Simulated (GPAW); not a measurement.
**Si on a C site in LiC: the Si K absorption edge**

Aim: near-edge spectra at the defect, next to it and farther off in Si on a C site in LiC.

Calculated with GPAW 26.7.0; X-ray absorption from dipole matrix elements to empty bands, plane-wave PAW LDA.

## (1) The starting structure

The cell holds 24 atoms: 1 Si, 11 C and 12 Li. Its edges and angles: a = 6.575 Å, b = 6.575 Å, c = 7.271 Å, α = 93.7°, β = 86.3°, γ = 67.1°. It derives from LiC. Si on a C site, neutral, in a 24-site supercell of LiC.

## (2) Relaxation

Bond lengths around the absorber set the edge shape, so the atoms are relaxed before any spectrum.

File relax.py:

```python
import numpy as np
from ase import Atoms
from ase.parallel import parprint, paropen
from gpaw import GPAW, PW, FermiDirac, Mixer, MixerDif, setup_paths
from ase.optimize import BFGS

atoms = Atoms('SiC11Li12',
    cell=[[-5.478, 2.4156, 2.7172],
     [-5.478, -2.4156, -2.7172],
     [0, -4.8312, 5.4344]],
    scaled_positions=[[0.43655, 0.56345, 0.56345],
     [0.6032167, 0.7301167, 0.06345],
     [0.7698833, 0.8967833, 0.56345],
     [0.93655, 0.06345, 0.06345],
     [0.1032167, 0.2301167, 0.56345],
     [0.2698833, 0.3967833, 0.06345],
     [0.06345, 0.93655, 0.93655],
     [0.2301167, 0.1032167, 0.43655],
     [0.3967833, 0.2698833, 0.93655],
     [0.56345, 0.43655, 0.43655],
     [0.7301167, 0.6032167, 0.93655],
     [0.8967833, 0.7698833, 0.43655],
     [0.9653333, 0.7013333, 0.132],
     [0.132, 0.868, 0.632],
     [0.2986667, 0.0346667, 0.132],
     [0.4653333, 0.2013333, 0.632],
     [0.632, 0.368, 0.132],
     [0.7986667, 0.5346667, 0.632],
     [0.368, 0.632, 0.868],
     [0.5346667, 0.7986667, 0.368],
     [0.7013333, 0.9653333, 0.868],
     [0.868, 0.132, 0.368],
     [0.0346667, 0.2986667, 0.868],
     [0.2013333, 0.4653333, 0.368]],
    pbc=True)
atoms.calc = GPAW(legacy_gpaw=True, mode=PW(450), xc='LDA', setups={},
    kpts={'size': (3, 3, 2), 'gamma': True}, occupations=FermiDirac(0.08),
    charge=0, mixer=Mixer(0.1, 5, 50), maxiter=150,
    convergence={'density': 0.0001}, txt='relax.txt')
steps = []
opt = BFGS(atoms, logfile='-')
opt.attach(lambda: steps.append([atoms.get_potential_energy(), float(np.linalg.norm(atoms.get_forces(), axis=1).max())]))
done = opt.run(fmax=0.06, steps=35)
out = dict(done=bool(done), steps=steps, frac=atoms.get_scaled_positions().tolist())
import json
with paropen('out.json', 'w') as f:
    json.dump(out, f)
```

The run is started by

```
$ OMP_NUM_THREADS=1 mpirun -n 4 gpaw python relax.py
```

Numbers of over 12 decimals in the logs are rounded to 6 here.

The program printed:

```text
Input parameters:
  convergence: {density: 0.0001}
  kpts: {gamma: True,
         size: (3, 3, 2)}
  maxiter: 150
  mixer: {backend: pulay,
          beta: 0.1,
          method: separate,
          nmaxold: 5,
          weight: 50}
  mode: {ecut: 450.000000,
         name: pw}
  occupations: {fixmagmom: False,
                name: fermi-dirac,
                width: 0.08}

Initialize ...

[... PAW data sets ...]

[...]
Forces in eV/Ang:
[...]
22 Li   -0.00623   -0.00572    0.01436
 23 Li   -0.01507   -0.02695    0.00305
Step     Time          Energy          fmax
BFGS:    0 22:30:36     -128.360467       53.133655
BFGS:    1 22:30:49     -136.299183        3.087416
BFGS:    2 22:30:57     -136.594534        2.445637
BFGS:    3 22:31:08     -137.191799        1.057302
[...]
BFGS:   21 22:33:31     -137.611538        0.066652
BFGS:   22 22:33:36     -137.612013        0.043782
[key lines of the parts left out:]
Converged after 6 iterations.
Dipole moment: (-0.000000, 0.289842, -1.257593) |e|*Ang
Free energy:   -137.612013
Fermi level: 2.26566
```

Elapsed: 3.3 min, on 4 MPI ranks of Arm Neoverse V2, shared host; peak memory 0.33 GiB.

In 22 steps the energy fell by 9252 meV (energies extrapolated to zero smearing) and the largest force to 0.044 eV/Å. Atom 19 (Li; the text counts from 1, the script from 0) is among those that moved most, by 0.47 Å.

## (3) Ground state of the crystal

The ground state comes first: it tells whether the system has a gap, which decides how the excited electron is treated.

File scf.py:

```python
import numpy as np
from ase import Atoms
from ase.parallel import parprint, paropen
from gpaw import GPAW, PW, FermiDirac, Mixer, MixerDif, setup_paths
from gpaw.test import gen
setup_paths.insert(0, '.')
gen('Si', name='nch1s', xcname='LDA', corehole=(1, 0, 0), write_xml=True)
from gpaw.mpi import world
world.barrier()

atoms = Atoms('SiC11Li12',
    cell=[[-5.478, 2.4156, 2.7172],
     [-5.478, -2.4156, -2.7172],
     [0, -4.8312, 5.4344]],
    scaled_positions=[[0.4070796, 0.5929204, 0.5959611],
     [0.607107, 0.7318366, 0.0560892],
     [0.7783592, 0.8876278, 0.5604375],
     [0.9236615, 0.0763385, 0.0709356],
     [0.1123722, 0.2216408, 0.5604375],
     [0.2681634, 0.392893, 0.0560892],
     [0.0578114, 0.9421886, 0.9473165],
     [0.2404337, 0.0886822, 0.4315401],
     [0.3984425, 0.2655283, 0.925377],
     [0.5774557, 0.4225443, 0.4212201],
     [0.7344717, 0.6015575, 0.925377],
     [0.9113178, 0.7595663, 0.4315401],
     [0.9621137, 0.6997624, 0.1288808],
     [0.0699178, 0.9300822, 0.6533218],
     [0.3002376, 0.0378863, 0.1288808],
     [0.476651, 0.1765789, 0.6176972],
     [0.6323332, 0.3676668, 0.1342198],
     [0.8234211, 0.523349, 0.6176972],
     [0.3491831, 0.6508169, 0.9316707],
     [0.5550231, 0.7882208, 0.3515748],
     [0.6985403, 0.9610605, 0.866934],
     [0.8658695, 0.1341305, 0.3676454],
     [0.0389395, 0.3014597, 0.866934],
     [0.2117792, 0.4449769, 0.3515748]],
    pbc=True)
atoms.calc = calc = GPAW(legacy_gpaw=True, mode=PW(450), xc='LDA', setups={0: 'nch1s'},
    kpts={'size': (4, 4, 3), 'gamma': True}, occupations=FermiDirac(0.05),
    charge=0, mixer=Mixer(0.1, 5, 50), maxiter=150,
    convergence={'density': 0.0001}, txt='scf.txt')
energy = atoms.get_potential_energy() + calc.get_reference_energy()
ef = calc.get_fermi_level()
out = dict(energy=energy, fermi=ef, forces=atoms.get_forces().tolist())
parprint(f'all-electron energy {energy:.4f} eV, Fermi level {ef:.4f} eV')
ev = np.array([[calc.get_eigenvalues(k, s) for k in range(len(calc.get_ibz_k_points()))] for s in range(calc.get_number_of_spins())])
out['homo'], out['lumo'], out['counts'] = ev[ev < ef].max(), ev[ev > ef].min(), sorted(set((ev < ef).sum((0, 2)).tolist()))
out['filled'] = (ev[:, 0] < ef).sum(1).tolist()
import json
with paropen('out.json', 'w') as f:
    json.dump(out, f)
```

The run is started by

```
$ OMP_NUM_THREADS=1 mpirun -n 4 gpaw python scf.py
```

The program printed:

```text
Input parameters:
  convergence: {density: 0.0001}
  kpts: {gamma: True,
         size: (4, 4, 3)}
  maxiter: 150
  mixer: {backend: pulay,
          beta: 0.1,
          method: separate,
          nmaxold: 5,
          weight: 50}
  mode: {ecut: 450.000000,
         name: pw}
  occupations: {fixmagmom: False,
                name: fermi-dirac,
                width: 0.05}
  setups: {0: nch1s}

Initialize ...

[... PAW data sets ...]

Reference energy: -21460.846655  # eV

Spin-paired calculation

[... convergence settings ...]
Symmetries present (total): 2
  [... symmetry matrices ...]

48 k-points: 4 x 4 x 3 Monkhorst-Pack grid + [1/8,1/8,0.000000]
17 k-points in the irreducible part of the Brillouin zone
       k-points in crystal coordinates                weights
   0:     0.00000000    0.00000000    0.00000000          1/48
   1:     0.00000000    0.00000000    0.33333333          2/48
   2:     0.25000000   -0.25000000   -0.33333333          2/48
   3:     0.25000000   -0.25000000    0.00000000          2/48
   4:     0.25000000   -0.25000000    0.33333333          2/48
   5:     0.25000000    0.00000000   -0.33333333          4/48
   6:     0.25000000    0.00000000    0.00000000          4/48
   7:     0.25000000    0.00000000    0.33333333          4/48
   8:     0.25000000    0.25000000    0.00000000          2/48
   9:     0.25000000    0.25000000    0.33333333          4/48
          ...
  16:     0.50000000    0.50000000    0.33333333          2/48

Wave functions: Plane wave expansion
  Cutoff energy: 450.000 eV
  Number of coefficients (min, max): 6224, 6257
  Pulay-stress correction: 0.000000 eV/Ang^3 (de/decut=0.000000)
  Using FFTW library
  Wavefunction extrapolation:
    Improved wavefunction reuse through dual PAW basis

Occupation numbers: Fermi-Dirac:
  width: 0.0500  # eV

Eigensolver
   Davidson(niter=2)

Densities:
  Coarse grid: 35*35*36 grid
  Fine grid: 70*70*72 grid
  Total Charge: 0.000000

Density mixing:
  Method: separate
  Backend: pulay
  Linear mixing parameter: 0.1
  old densities: 5
  Width of damping distribution: 1.1
  Damping of long wavelength oscillations: 50

[... Hamiltonian set-up ...]
Number of atoms: 24
Number of atomic orbitals: 96
Number of bands in calculation: 40
Number of valence electrons: 60
Bands to converge: occupied

... initialized

Initializing position-dependent things.

Density initialized from atomic densities
Creating initial wave functions:
  40 bands from LCAO basis set

                     Li
             CLi      C Li
          C         C        C
         Li Li   Lii Li   LiC Li

               Li       Li
                C
                 Li

Atomic positions and initial magnetic moments

Positions:
   0 Si    -5.478000   -3.328124    2.733724    ( 0.0000,  0.0000,  0.0000)
   1 C     -7.334733   -0.572275   -0.034104    ( 0.0000,  0.0000,  0.0000)
   2 C     -9.126277   -2.971535    2.748737    ( 0.0000,  0.0000,  0.0000)
   3 C     -5.478000    1.704089    2.687838    ( 0.0000,  0.0000,  0.0000)
   4 C     -1.829723   -2.971535    2.748737    ( 0.0000,  0.0000,  0.0000)
   5 C     -3.621267   -0.572275   -0.034104    ( 0.0000,  0.0000,  0.0000)
   6 C     -5.478000   -6.712977    2.745067    ( 0.0000,  0.0000,  0.0000)
[...]
21 Li    -5.478000   -0.008580    3.986213    ( 0.0000,  0.0000,  0.0000)
  22 Li    -1.864707   -4.822475    3.997946    ( 0.0000,  0.0000,  0.0000)
  23 Li    -3.597710   -2.261841    1.276953    ( 0.0000,  0.0000,  0.0000)

Unit cell:
           periodic     x           y           z      points  spacing
  1. axis:    yes   -5.478000    2.415600    2.717200    35     0.1723
  2. axis:    yes   -5.478000   -2.415600   -2.717200    35     0.1723
  3. axis:    yes    0.000000   -4.831200    5.434400    36     0.2006

  Lengths:   6.574708   6.574708   7.271396
  Angles:   93.713198  86.286802  67.143723

Effective grid spacing dv^(1/3) = 0.1868

iter:   1  -148.765934
iter:   2  -144.138353   -1.30  -0.69
iter:   3  -138.536450   -0.74  -0.78
iter:   4  -138.104951   -1.61  -1.06
iter:   5  -137.739103   -1.81  -1.17
iter:   6  -137.806143   -1.71  -1.37
iter:   7  -137.629655   -2.13  -1.66
iter:   8  -137.627924   -2.85  -2.12
iter:   9  -137.614705c  -3.36  -2.19
iter:  10  -137.614717c  -4.43  -2.58
iter:  11  -137.614553c  -4.48  -2.68
iter:  12  -137.614303c  -5.08  -2.87
iter:  13  -137.614276c  -5.98  -3.22
iter:  14  -137.614253c  -5.80  -3.35
iter:  15  -137.614254c  -6.22  -3.76
iter:  16  -137.614249c  -7.13  -3.80
iter:  17  -137.614249c  -7.02  -4.08c
iter:  18  -137.614249c  -7.60c -4.22c

Converged after 18 iterations.

Dipole moment: (0.000000, 0.289994, -1.257388) |e|*Ang

Energy contributions relative to reference atoms: (reference = -21460.846655)

Kinetic:       +143.220254
Potential:     -139.772008
External:        +0.000000
XC:            -140.934174
Entropy (-ST):   -0.000000
Local:           -0.128320
SIC:             +0.000000
--------------------------
Free energy:   -137.614249
Extrapolated:  -137.614249

Showing only first 2 kpts
 Kpt  Band  Eigenvalues  Occupancy
  0    28      0.74609    2.00000
  0    29      1.23376    2.00000
  0    30      3.10004    0.00000
  0    31      4.06542    0.00000

  1    28      0.73457    2.00000
  1    29      1.11700    2.00000
  1    30      3.60044    0.00000
  1    31      3.90187    0.00000

Fermi level: 2.25655

Gap: 1.819 eV
Transition (v -> c):
  (s=0, k=7, n=29, [0.25, 0.00, 0.33]) -> (s=0, k=0, n=30, [0.00, 0.00, 0.00])
Direct/indirect transitions are different
Direct gap: 1.866 eV
Transition at: (s=0, k=0, n=29, [0.00, 0.00, 0.00])

Forces in eV/Ang:
  0 Si    0.00000    0.03439    0.00951
  1 C     0.00122    0.01160    0.00629
  2 C    -0.01600   -0.00095    0.01048
  3 C     0.00000    0.00428   -0.04025
  4 C     0.01600   -0.00095    0.01048
  5 C    -0.00122    0.01160    0.00629
  6 C     0.00000    0.00340    0.03026
[...]
21 Li    0.00000    0.02641   -0.02212
 22 Li   -0.00649   -0.00596    0.01469
 23 Li   -0.01519   -0.02701    0.00311
Scalar-relativistic atomic LDA calculation for Si (Silicon, Z=14)
Core hole in 1s state (1s occupation: 2.0)
450 radial gridpoints.
|------------------------------------------------|
|------------------------------------------------|
[... the atom generator's iteration count ...]

Energy contributions:
-------------------------
Kinetic:     +289.200818
XC:           -19.595459
Potential:   -558.407745
-------------------------
Total:       -288.802385

state      eigenvalue         ekin         rmax
-----------------------------------------------
1s^2.0 :   -65.348349    92.179850        0.073
2s^2.0 :    -5.098251    13.047377        0.456
2p^6.0 :    -3.513548    12.237934        0.387
3s^2.0 :    -0.399754     1.628943        1.773
3p^2.0 :    -0.152955     1.030438        2.146
-----------------------------------------------
(units: Bohr and Hartree)

Generating PAW setup
Kinetic energy of the core from tauc = 284.492433
Cutoffs:
rc(s)=2.000
rc(p)=2.000
rc(d)=2.000
rc(vbar)=1.800
rc(comp)=2.000
rc(nct)=2.000

Kinetic energy of the core states: 283.882055
Charge: 0.0
Core electrons: 10.0
Valence electrons: 4.0
Pseudo-core charge: 0.185992
Shape function alpha=2.500
Pseudo-electron charge 4.425116
state    eigenvalue         norm
--------------------------------
3s(2) :    -0.399754     1.114161
*s    :     0.600246
3p(2) :    -0.152955     1.005401
*p    :     0.847045
*d    :     0.000000
--------------------------------

Diagonalizing with gridspacing h=0.050

state   all-electron     PAW
-------------------------------
3s:      -0.399754    -0.399911
3p:      -0.152955    -0.153089
*d:                    0.032715
*f:                    0.069217
-------------------------------
all-electron energy -21598.4609 eV, Fermi level 2.2565 eV
```

Wall time 37 s (4 MPI ranks); peak memory 0.34 GiB; 2.5 min of CPU time.

The mesh shows a gap of 1.82 eV. The excited electron is kept all the same, which keeps the cell neutral.

## (4) Cell without a hole, the energy reference

The photon energy needs a difference of total energies, so the cell and mesh of the coming hole run are first run without a hole.

Changes to scf.py since step 3:

```diff
@@ -40,3 +40,3 @@
 atoms.calc = calc = GPAW(legacy_gpaw=True, mode=PW(450), xc='LDA', setups={0: 'nch1s'},
-    kpts={'size': (4, 4, 3), 'gamma': True}, occupations=FermiDirac(0.05),
+    kpts={'size': (3, 3, 2), 'gamma': True}, occupations=FermiDirac(0.02),
     charge=0, mixer=Mixer(0.1, 5, 50), maxiter=150,
```

The program printed:

```text
Input parameters:
  convergence: {density: 0.0001}
  kpts: {gamma: True,
         size: (3, 3, 2)}
  maxiter: 150
  mixer: {backend: pulay,
          beta: 0.1,
          method: separate,
          nmaxold: 5,
          weight: 50}
  mode: {ecut: 450.000000,
         name: pw}
  occupations: {fixmagmom: False,
                name: fermi-dirac,
                width: 0.02}
  setups: {0: nch1s}

Initialize ...

[...]
--------------------------------
3s(2) :    -0.399754     1.114161
*s    :     0.600246
3p(2) :    -0.152955     1.005401
*p    :     0.847045
*d    :     0.000000
--------------------------------

Diagonalizing with gridspacing h=0.050

state   all-electron     PAW
-------------------------------
3s:      -0.399754    -0.399911
3p:      -0.152955    -0.153089
*d:                    0.032715
*f:                    0.069217
-------------------------------
all-electron energy -21598.4587 eV, Fermi level 2.1044 eV
[key lines of the parts left out:]
Converged after 18 iterations.
Dipole moment: (0.000000, 0.289875, -1.257526) |e|*Ang
Free energy:   -137.612018
Fermi level: 2.10443
```

Run time: 18 s. Hardware: 4 MPI ranks; peak memory 0.32 GiB; 71 s of CPU time.

Reference energy: -21598.459 eV with the cores included.

(Continued in part 2 of 3.)

[Banner, clock and machine lines of the logs are left out without a mark of their own.]

[Logs are printed without paths, hosts, clocks, repeated set-up lines and the standing remarks that a program may print on its own settings, such as how far it seeks lower states.]

[Hosts, paths, dates, database ids (printed as entryN), source tags and the programs' standing remarks are cut or masked in the printed files.]

[Lists of maxima count a maximum above −3 eV only where it reaches 4 % of the highest in the window and stands out from its surroundings by 2 % of it (1.5 % where it reaches 55 %); shoulders and weaker maxima are passed over, and of the rest the first, up to two pre-edge ones and the few strongest are named.]
